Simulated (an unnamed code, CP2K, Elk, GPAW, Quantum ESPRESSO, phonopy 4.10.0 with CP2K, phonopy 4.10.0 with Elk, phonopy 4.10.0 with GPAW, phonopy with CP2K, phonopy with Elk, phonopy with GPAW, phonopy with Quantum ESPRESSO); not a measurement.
# ZnSe (Stilleite): modes at Γ in several programs, part 2 of 3

Aim: the zone-centre modes of ZnSe (Stilleite) from the forces on displaced atoms, in more than one program.

Quantum ESPRESSO 7.5; DFT PBE, scalar-relativistic, plane waves, JTH PAW pseudopotentials (first level; the others are named where they enter).

So far, highest optical zone-centre mode (no LO-TO term) (cm⁻¹): step 5 (force constants by phonopy, Quantum ESPRESSO PBE (own cell)) 195.

## Step 8: Force constants by phonopy, GPAW PBE (own cell)

Level of this step: DFT PBE, scalar-relativistic, plane waves, GPAW PAW setups (phonopy 4.10.0 with GPAW).

Contents of phonons.py:

```python
import numpy as np
import phonopy

ph = phonopy.load('phonopy_disp.yaml', produce_fc=False, is_nac=False)
f = np.load('forces.npy')
ph.forces = f - f.mean(axis=1, keepdims=True)
ph.produce_force_constants()
ph.symmetrize_force_constants()
ph.run_qpoints([[0, 0, 0]])
print('THz', np.round(ph.qpoints.frequencies[0], 3))
ph.set_irreps([0, 0, 0], degeneracy_tolerance=0.05)
ph.show_irreps()
```

Command:

```console
$ python phonons.py
```

The program printed:

```text
THz [-0.     0.     0.     5.904  5.904  5.904]

-------------------------------
  Irreducible representations
-------------------------------
q-point: [0. 0. 0.]
Point group: -43m
Point group at q-point: -43m

Original rotation matrices:

     1         2         3         4         5         6
 --------  --------  --------  --------  --------  --------
  1  0  0  -1 -1 -1   0  1  0   0  0  1   0  0  1   1  0  0
  0  1  0   0  0  1   1  0  0  -1 -1 -1  -1 -1 -1   0  1  0
  0  0  1   1  0  0  -1 -1 -1   0  1  0   1  0  0  -1 -1 -1

     7         8         9        10        11        12
 --------  --------  --------  --------  --------  --------
 -1 -1 -1   0  1  0   0  0  1   1  0  0  -1 -1 -1   0  1  0
  0  0  1   1  0  0   0  1  0   0  0  1   1  0  0  -1 -1 -1
  0  1  0   0  0  1  -1 -1 -1   0  1  0   0  0  1   1  0  0

    13        14        15        16        17        18
 --------  --------  --------  --------  --------  --------
  1  0  0  -1 -1 -1   0  1  0   0  0  1  -1 -1 -1   0  1  0
 -1 -1 -1   0  1  0   0  0  1   1  0  0   0  1  0   0  0  1
  0  1  0   0  0  1   1  0  0  -1 -1 -1   1  0  0  -1 -1 -1

    19        20        21        22        23        24
 --------  --------  --------  --------  --------  --------
  0  0  1   1  0  0   0  1  0   0  0  1   1  0  0  -1 -1 -1
  1  0  0  -1 -1 -1  -1 -1 -1   0  1  0   0  0  1   1  0  0
  0  1  0   0  0  1   0  0  1   1  0  0  -1 -1 -1   0  1  0

Transformation matrix:

-0.500  0.000 -0.500
 0.000  0.500  0.500
 0.500  0.500  0.000

Rotation matrices after transformation matrix:

     E        S4        C2        S4        C2        sgd
 --------  --------  --------  --------  --------  --------
  1  0  0   0  1  0  -1  0  0   0 -1  0   1  0  0   0  1  0
  0  1  0  -1  0  0   0 -1  0   1  0  0   0 -1  0   1  0  0
  0  0  1   0  0 -1   0  0  1   0  0 -1   0  0 -1   0  0  1

    C2        sgd       C3        sgd       C3        S4
 --------  --------  --------  --------  --------  --------
 -1  0  0   0 -1  0   0  0  1   0  0 -1   0  0  1   0  0 -1
  0  1  0  -1  0  0   1  0  0   0  1  0  -1  0  0   0 -1  0
  0  0 -1   0  0  1   0  1  0  -1  0  0   0 -1  0   1  0  0

    C3        sgd       C3        S4        C3        S4
 --------  --------  --------  --------  --------  --------
  0  0 -1   0  0  1   0  0 -1   0  0  1   0  1  0  -1  0  0
  1  0  0   0  1  0  -1  0  0   0 -1  0   0  0  1   0  0 -1
  0 -1  0   1  0  0   0  1  0  -1  0  0   1  0  0   0  1  0

    C3        sgd       C3        sgd       C3        S4
 --------  --------  --------  --------  --------  --------
  0 -1  0   1  0  0   0 -1  0   1  0  0   0  1  0  -1  0  0
  0  0  1   0  0 -1   0  0 -1   0  0  1   0  0 -1   0  0  1
 -1  0  0   0 -1  0   1  0  0   0  1  0  -1  0  0   0 -1  0

Character table:

  1 (   0.000): T2
    ( 3,   0.0) ( 1, 180.0) ( 1, 180.0) ( 1, 180.0) ( 1, 180.0) ( 1,   0.0)
    ( 1, 180.0) ( 1,   0.0) ( 0,   0.0) ( 1,   0.0) ( 0,   0.0) ( 1, 180.0)
    ( 0,   0.0) ( 1,   0.0) ( 0,   0.0) ( 1, 180.0) ( 0,   0.0) ( 1, 180.0)
    ( 0,   0.0) ( 1,   0.0) ( 0,   0.0) ( 1,   0.0) ( 0,   0.0) ( 1, 180.0)

  4 (   5.904): T2
    ( 3,   0.0) ( 1, 180.0) ( 1, 180.0) ( 1, 180.0) ( 1, 180.0) ( 1,   0.0)
    ( 1, 180.0) ( 1,   0.0) ( 0,   0.0) ( 1,   0.0) ( 0,   0.0) ( 1, 180.0)
    ( 0,   0.0) ( 1,   0.0) ( 0,   0.0) ( 1, 180.0) ( 0,   0.0) ( 1, 180.0)
    ( 0,   0.0) ( 1,   0.0) ( 0,   0.0) ( 1,   0.0) ( 0,   0.0) ( 1, 180.0)
```

Worked out from the results:

- highest optical zone-centre mode (no LO-TO term): 196.9 cm⁻¹
- lowest optical zone-centre mode: 196.9 cm⁻¹

No LO-TO term; unit eigenvectors of the mass-weighted matrix. Modes at Γ, with each element's share of the kinetic energy:

| mode | frequency (cm⁻¹) | symmetry | Zn % | Se % |
| --- | --- | --- | --- | --- |
| 1 | 0.0 | T2 | 45 | 55 |
| 2 | 0.0 | T2 | 45 | 55 |
| 3 | 0.0 | T2 | 45 | 55 |
| 4 | 196.9 | T2 | 55 | 45 |
| 5 | 196.9 | T2 | 55 | 45 |
| 6 | 196.9 | T2 | 55 | 45 |

The highest optical mode goes from 194.8 cm⁻¹ in the first level to 196.9 cm⁻¹ in its own cell, of the same volume.

## Step 9: The two compared: Quantum ESPRESSO PBE JTH PAW 50 (own cell) and GPAW PBE 600 (own cell)

Modes are matched by rank at each shared wavevector, so modes of unlike symmetry can be paired where their order differs.

Worked out from the results:

```yaml
root_mean_square_difference: 2.13 cm⁻¹
largest_difference: 2.13 cm⁻¹
```

Mode numbers are those of the first run; the acoustic modes at Γ are left out. Frequencies side by side, by row:

| q (reciprocal lattice) | mode | Quantum ESPRESSO PBE JTH PAW 50 (own cell) (cm⁻¹) | GPAW PBE 600 (own cell) (cm⁻¹) |
| --- | --- | --- | --- |
| 0 0 0 | 4 | 194.8 | 196.9 |
| 0 0 0 | 5 | 194.8 | 196.9 |
| 0 0 0 | 6 | 194.8 | 196.9 |

The largest difference on the solved modes is 2.1 cm⁻¹, 1.1 % of the first level's highest frequency.

## Step 10: Displaced cells, Elk PBE

An all-electron basis needs no pseudopotential; its forces carry a basis error. Each shift is made both ways, which removes forces left at rest.

This step: DFT PBE, all-electron LAPW, scalar-relativistic valence (Elk 11.2.3 (patched)).

Contents of forces.py:

```python
import os
import numpy as np
from ase.io import read, write
from ase.calculators.elk import ELK, ElkProfile
from glob import glob

def calculator(label):
    return ELK(profile=ElkProfile(command='elk', sppath=os.path.abspath('species') + '/'), directory=label, tasks=[0], xctype=20, ngridk=np.array((8, 8, 8)),
               rgkmax=8.0, gmaxvr=14.0, lmaxo=8, lmaxapw=10, stype=3, swidth=0.00037, epspot=1e-8, epsengy=1e-6, maxscl=200, mixtype=3, nempty=6)

forces = []
for name in sorted(glob('POSCAR-*')):
    atoms = read(name, format='vasp')
    atoms.calc = calculator(name.replace('POSCAR', 'disp'))
    forces.append(atoms.get_forces())
    print(name, 'energy', round(atoms.get_potential_energy(), 6), 'eV  largest force', round(float(abs(forces[-1]).max()), 5), 'eV/A', flush=True)
np.save('forces.npy', np.array(forces))
```

Contents of POSCAR:

```
Zn Se
 1.0000000000000000
    -2.8664144999999999    0.0000000000000000    2.8664144999999994
     0.0000000000000000    2.8664144999999999    2.8664144999999999
    -2.8664144999999999    2.8664144999999994    0.0000000000000000
 Zn  Se 
   1   1
Direct
 -0.0000000000000000  0.0000000000000000 -0.0000000000000000
  0.2500000000000000  0.2499999999999999  0.2500000000000000
```

Contents of displace.py:

```python
import phonopy
from phonopy.interface.calculator import read_crystal_structure, write_supercells_with_displacements

cell, info = read_crystal_structure('POSCAR', interface_mode='vasp')
ph = phonopy.Phonopy(cell, supercell_matrix=[1, 1, 1], primitive_matrix='P')
ph.generate_displacements(distance=0.03, is_plusminus=True)
write_supercells_with_displacements('vasp', ph.supercell, ph.supercells_with_displacements)
ph.save('phonopy_disp.yaml')
print(len(ph.supercells_with_displacements), 'displaced supercells of', len(ph.supercell), 'atoms')
```

Command:

```console
$ python displace.py
$ OMP_NUM_THREADS=4 python forces.py
```

The program printed:

```text
POSCAR-001 energy -115006.277789 eV  largest force 0.11073 eV/A
POSCAR-002 energy -115006.277809 eV  largest force 0.10762 eV/A
POSCAR-003 energy -115006.277809 eV  largest force 0.10762 eV/A
POSCAR-004 energy -115006.277789 eV  largest force 0.11073 eV/A
```

Numbers from this step:

| Quantity | Value |
| --- | --- |
| net force left over, by displaced cell | 0, 0, 0, 0 eV/Å |

The largest force component is 0.11 eV/Å.

## Step 11: Force constants by phonopy, Elk PBE

phonons.py is that of step 8.

Command:

```console
$ python phonons.py
```

The program printed:

```text
THz [-0.    0.    0.    5.93  5.93  5.93]

-------------------------------
  Irreducible representations
-------------------------------
q-point: [0. 0. 0.]
Point group: -43m
Point group at q-point: -43m

Original rotation matrices:

     1         2         3         4         5         6
 --------  --------  --------  --------  --------  --------
  1  0  0  -1 -1 -1   0  1  0   0  0  1   0  0  1   1  0  0
  0  1  0   0  0  1   1  0  0  -1 -1 -1  -1 -1 -1   0  1  0
  0  0  1   1  0  0  -1 -1 -1   0  1  0   1  0  0  -1 -1 -1

     7         8         9        10        11        12
 --------  --------  --------  --------  --------  --------
[...]
13        14        15        16        17        18
 --------  --------  --------  --------  --------  --------
[...]
19        20        21        22        23        24
[...]
Transformation matrix:

-0.500  0.000 -0.500
 0.000  0.500  0.500
 0.500  0.500  0.000

Rotation matrices after transformation matrix:

     E        S4        C2        S4        C2        sgd
[...]
C2        sgd       C3        sgd       C3        S4
[...]
C3        sgd       C3        S4        C3        S4
 --------  --------  --------  --------  --------  --------
[...]
C3        sgd       C3        sgd       C3        S4
 --------  --------  --------  --------  --------  --------
[...]
0  0  1   0  0 -1   0  0 -1   0  0  1   0  0 -1   0  0  1
 -1  0  0   0 -1  0   1  0  0   0  1  0  -1  0  0   0 -1  0

Character table:

  1 (  -0.000): T2
    ( 3,   0.0) ( 1, 180.0) ( 1, 180.0) ( 1, 180.0) ( 1, 180.0) ( 1,   0.0)
    ( 1, 180.0) ( 1,   0.0) ( 0,   0.0) ( 1,   0.0) ( 0,   0.0) ( 1, 180.0)
    ( 0,   0.0) ( 1,   0.0) ( 0,   0.0) ( 1, 180.0) ( 0,   0.0) ( 1, 180.0)
[...]
4 (   5.930): T2
[...]
( 0,   0.0) ( 1,   0.0) ( 0,   0.0) ( 1, 180.0) ( 0,   0.0) ( 1, 180.0)
    ( 0,   0.0) ( 1,   0.0) ( 0,   0.0) ( 1,   0.0) ( 0,   0.0) ( 1, 180.0)
```

Worked out from the results:

```yaml
highest_optical_zone_centre_mode_no_lo_to_term: 197.8 cm⁻¹
lowest_optical_zone_centre_mode: 197.8 cm⁻¹
```

No LO-TO term; unit eigenvectors of the mass-weighted matrix. Modes at Γ, with each element's share of the kinetic energy:

| mode | frequency (cm⁻¹) | symmetry | Zn % | Se % |
| --- | --- | --- | --- | --- |
| 1 | 0.0 | T2 | 45 | 55 |
| 2 | 0.0 | T2 | 45 | 55 |
| 3 | 0.0 | T2 | 45 | 55 |
| 4 | 197.8 | T2 | 55 | 45 |
| 5 | 197.8 | T2 | 55 | 45 |
| 6 | 197.8 | T2 | 55 | 45 |

The highest optical mode goes from 194.8 cm⁻¹ in the first level to 197.8 cm⁻¹ in the same cell.

## Step 12: The two compared: Quantum ESPRESSO PBE JTH PAW 50 (own cell) and Elk PBE

Modes are paired by rank here, not by symmetry.

Numbers from this step:

```
root-mean-square difference : 2.99 cm⁻¹
largest difference          : 2.99 cm⁻¹
```

Mode numbers are those of the first run; the acoustic modes at Γ are left out. Frequencies side by side, by row:

| q (reciprocal lattice) | mode | Quantum ESPRESSO PBE JTH PAW 50 (own cell) (cm⁻¹) | Elk PBE (cm⁻¹) |
| --- | --- | --- | --- |
| 0 0 0 | 4 | 194.8 | 197.8 |
| 0 0 0 | 5 | 194.8 | 197.8 |
| 0 0 0 | 6 | 194.8 | 197.8 |

The largest difference on the solved modes is 3.0 cm⁻¹, 1.5 % of the first level's highest frequency.

## Step 13: Displaced cells, CP2K PBE DZVP-MOLOPT-SR-GTH

Gaussian orbitals (DZVP-MOLOPT-SR-GTH) carry the states and a plane-wave grid the density; both limit the forces.

This step: DFT PBE, Gaussian and plane waves, DZVP-MOLOPT-SR-GTH basis, GTH pseudopotentials (CP2K 2026.2).

Contents of forces.py:

```python
import os
import numpy as np
from ase.io import read, write
from ase.units import Rydberg
from ase.calculators.cp2k import CP2K
from glob import glob

INP = '''&FORCE_EVAL
 &DFT
  &XC
   &XC_FUNCTIONAL PBE
   &END
  &END
  &MGRID
   REL_CUTOFF 60
  &END
  &QS
   EPS_DEFAULT 1E-12
  &END
  &KPOINTS
   SCHEME MONKHORST-PACK 8 8 8
   GAMMA_CENTERED T
  &END
  &SCF
   EPS_SCF 2E-8
   SCF_GUESS ATOMIC
   ADDED_MOS 8
   &DIAGONALIZATION
   &END
   &MIXING
    METHOD BROYDEN_MIXING
    ALPHA 0.2
    NBUFFER 10
   &END
   &SMEAR
    METHOD FERMI_DIRAC
    ELECTRONIC_TEMPERATURE 300
   &END
  &END
 &END
&END'''

def calculator(label):
    return CP2K(command='mpirun -n 4 cp2k.psmp -s', label=label, xc=None, basis_set='DZVP-MOLOPT-SR-GTH', basis_set_file='BASIS_MOLOPT',
                potential_file='GTH_POTENTIALS', pseudo_potential='GTH-PBE', cutoff=1200 * Rydberg, max_scf=200,
                stress_tensor=False, print_level='MEDIUM', inp=INP)

forces = []
for name in sorted(glob('POSCAR-*')):
    atoms = read(name, format='vasp')
    atoms.calc = calculator(name.replace('POSCAR', 'disp'))
    forces.append(atoms.get_forces())
    print(name, 'energy', round(atoms.get_potential_energy(), 6), 'eV  largest force', round(float(abs(forces[-1]).max()), 5), 'eV/A', flush=True)
    atoms.calc.close()
np.save('forces.npy', np.array(forces))
```

POSCAR is that of step 10.

Changes to displace.py since step 10:

```diff
@@ -5,3 +5,3 @@
 ph = phonopy.Phonopy(cell, supercell_matrix=[1, 1, 1], primitive_matrix='P')
-ph.generate_displacements(distance=0.03, is_plusminus=True)
+ph.generate_displacements(distance=0.03)
 write_supercells_with_displacements('vasp', ph.supercell, ph.supercells_with_displacements)
```

Command:

```console
$ python displace.py
$ python forces.py
```

The program printed:

```text
POSCAR-001 energy -1905.071902 eV  largest force 0.11351 eV/A
POSCAR-002 energy -1905.071906 eV  largest force 0.11351 eV/A
```

Numbers from this step:

```
net force left over, by displaced cell : 2.70e-4, 5.00e-5 eV/Å
```

The largest force component is 0.11 eV/Å.

## Step 14: Force constants by phonopy, CP2K PBE DZVP-MOLOPT-SR-GTH

phonons.py is that of step 11.

Command:

```console
$ python phonons.py
```

The program printed:

```text
THz [-0.    -0.    -0.     6.045  6.045  6.045]

-------------------------------
  Irreducible representations
-------------------------------
q-point: [0. 0. 0.]
Point group: -43m
Point group at q-point: -43m

Original rotation matrices:

     1         2         3         4         5         6
 --------  --------  --------  --------  --------  --------
  1  0  0  -1 -1 -1   0  1  0   0  0  1   0  0  1   1  0  0
  0  1  0   0  0  1   1  0  0  -1 -1 -1  -1 -1 -1   0  1  0
  0  0  1   1  0  0  -1 -1 -1   0  1  0   1  0  0  -1 -1 -1

     7         8         9        10        11        12
 --------  --------  --------  --------  --------  --------
[...]
13        14        15        16        17        18
 --------  --------  --------  --------  --------  --------
[...]
19        20        21        22        23        24
[...]
Transformation matrix:

-0.500  0.000 -0.500
 0.000  0.500  0.500
 0.500  0.500  0.000

Rotation matrices after transformation matrix:

     E        S4        C2        S4        C2        sgd
[...]
C2        sgd       C3        sgd       C3        S4
[...]
C3        sgd       C3        S4        C3        S4
 --------  --------  --------  --------  --------  --------
[...]
C3        sgd       C3        sgd       C3        S4
 --------  --------  --------  --------  --------  --------
[...]
0  0  1   0  0 -1   0  0 -1   0  0  1   0  0 -1   0  0  1
 -1  0  0   0 -1  0   1  0  0   0  1  0  -1  0  0   0 -1  0

Character table:

  1 (  -0.000): T2
    ( 3,   0.0) ( 1, 180.0) ( 1, 180.0) ( 1, 180.0) ( 1, 180.0) ( 1,   0.0)
    ( 1, 180.0) ( 1,   0.0) ( 0,   0.0) ( 1,   0.0) ( 0,   0.0) ( 1, 180.0)
    ( 0,   0.0) ( 1,   0.0) ( 0,   0.0) ( 1, 180.0) ( 0,   0.0) ( 1, 180.0)
[...]
4 (   6.045): T2
[...]
( 0,   0.0) ( 1,   0.0) ( 0,   0.0) ( 1, 180.0) ( 0,   0.0) ( 1, 180.0)
    ( 0,   0.0) ( 1,   0.0) ( 0,   0.0) ( 1,   0.0) ( 0,   0.0) ( 1, 180.0)
```

Numbers from this step:

- highest optical zone-centre mode (no LO-TO term): 201.6 cm⁻¹
- lowest optical zone-centre mode: 201.6 cm⁻¹

No LO-TO term; unit eigenvectors of the mass-weighted matrix. The modes at Γ (shares of kinetic energy by element, %):

| mode | frequency (cm⁻¹) | symmetry | Zn % | Se % |
| --- | --- | --- | --- | --- |
| 1 | 0.0 | T2 | 45 | 55 |
| 2 | 0.0 | T2 | 45 | 55 |
| 3 | 0.0 | T2 | 45 | 55 |
| 4 | 201.6 | T2 | 55 | 45 |
| 5 | 201.6 | T2 | 55 | 45 |
| 6 | 201.6 | T2 | 55 | 45 |

The highest optical mode goes from 195 cm⁻¹ in the first level to 202 cm⁻¹ in the same cell.

## Step 15: Side by side: Quantum ESPRESSO PBE JTH PAW 50 (own cell) and CP2K PBE DZVP-MOLOPT-SR-GTH 1200

Numbers from this step:

* root-mean-square difference: 6.81 cm⁻¹
* largest difference: 6.81 cm⁻¹

Optical modes, paired by symmetry label. Frequencies side by side, by row:

| q (reciprocal lattice) | mode | Quantum ESPRESSO PBE JTH PAW 50 (own cell) (cm⁻¹) | CP2K PBE DZVP-MOLOPT-SR-GTH 1200 (cm⁻¹) |
| --- | --- | --- | --- |
| 0 0 0 | 4 | 194.8 | 201.6 |
| 0 0 0 | 5 | 194.8 | 201.6 |
| 0 0 0 | 6 | 194.8 | 201.6 |

The largest difference on the solved modes is 6.8 cm⁻¹, 3.5 % of the first level's highest frequency, on a mode that goes from 195 to 202 cm⁻¹.

[end of part 2 of 3]

[Host names and launcher messages were left out of these logs when they were recorded.]

[Logs are printed without paths, hosts, clocks, repeated set-up lines and the standing remarks that a program may print on its own settings, such as how far it seeks lower states.]

[Hosts, paths, dates, database ids (printed as entryN), source tags and the programs' standing remarks are cut or masked in the printed files.]
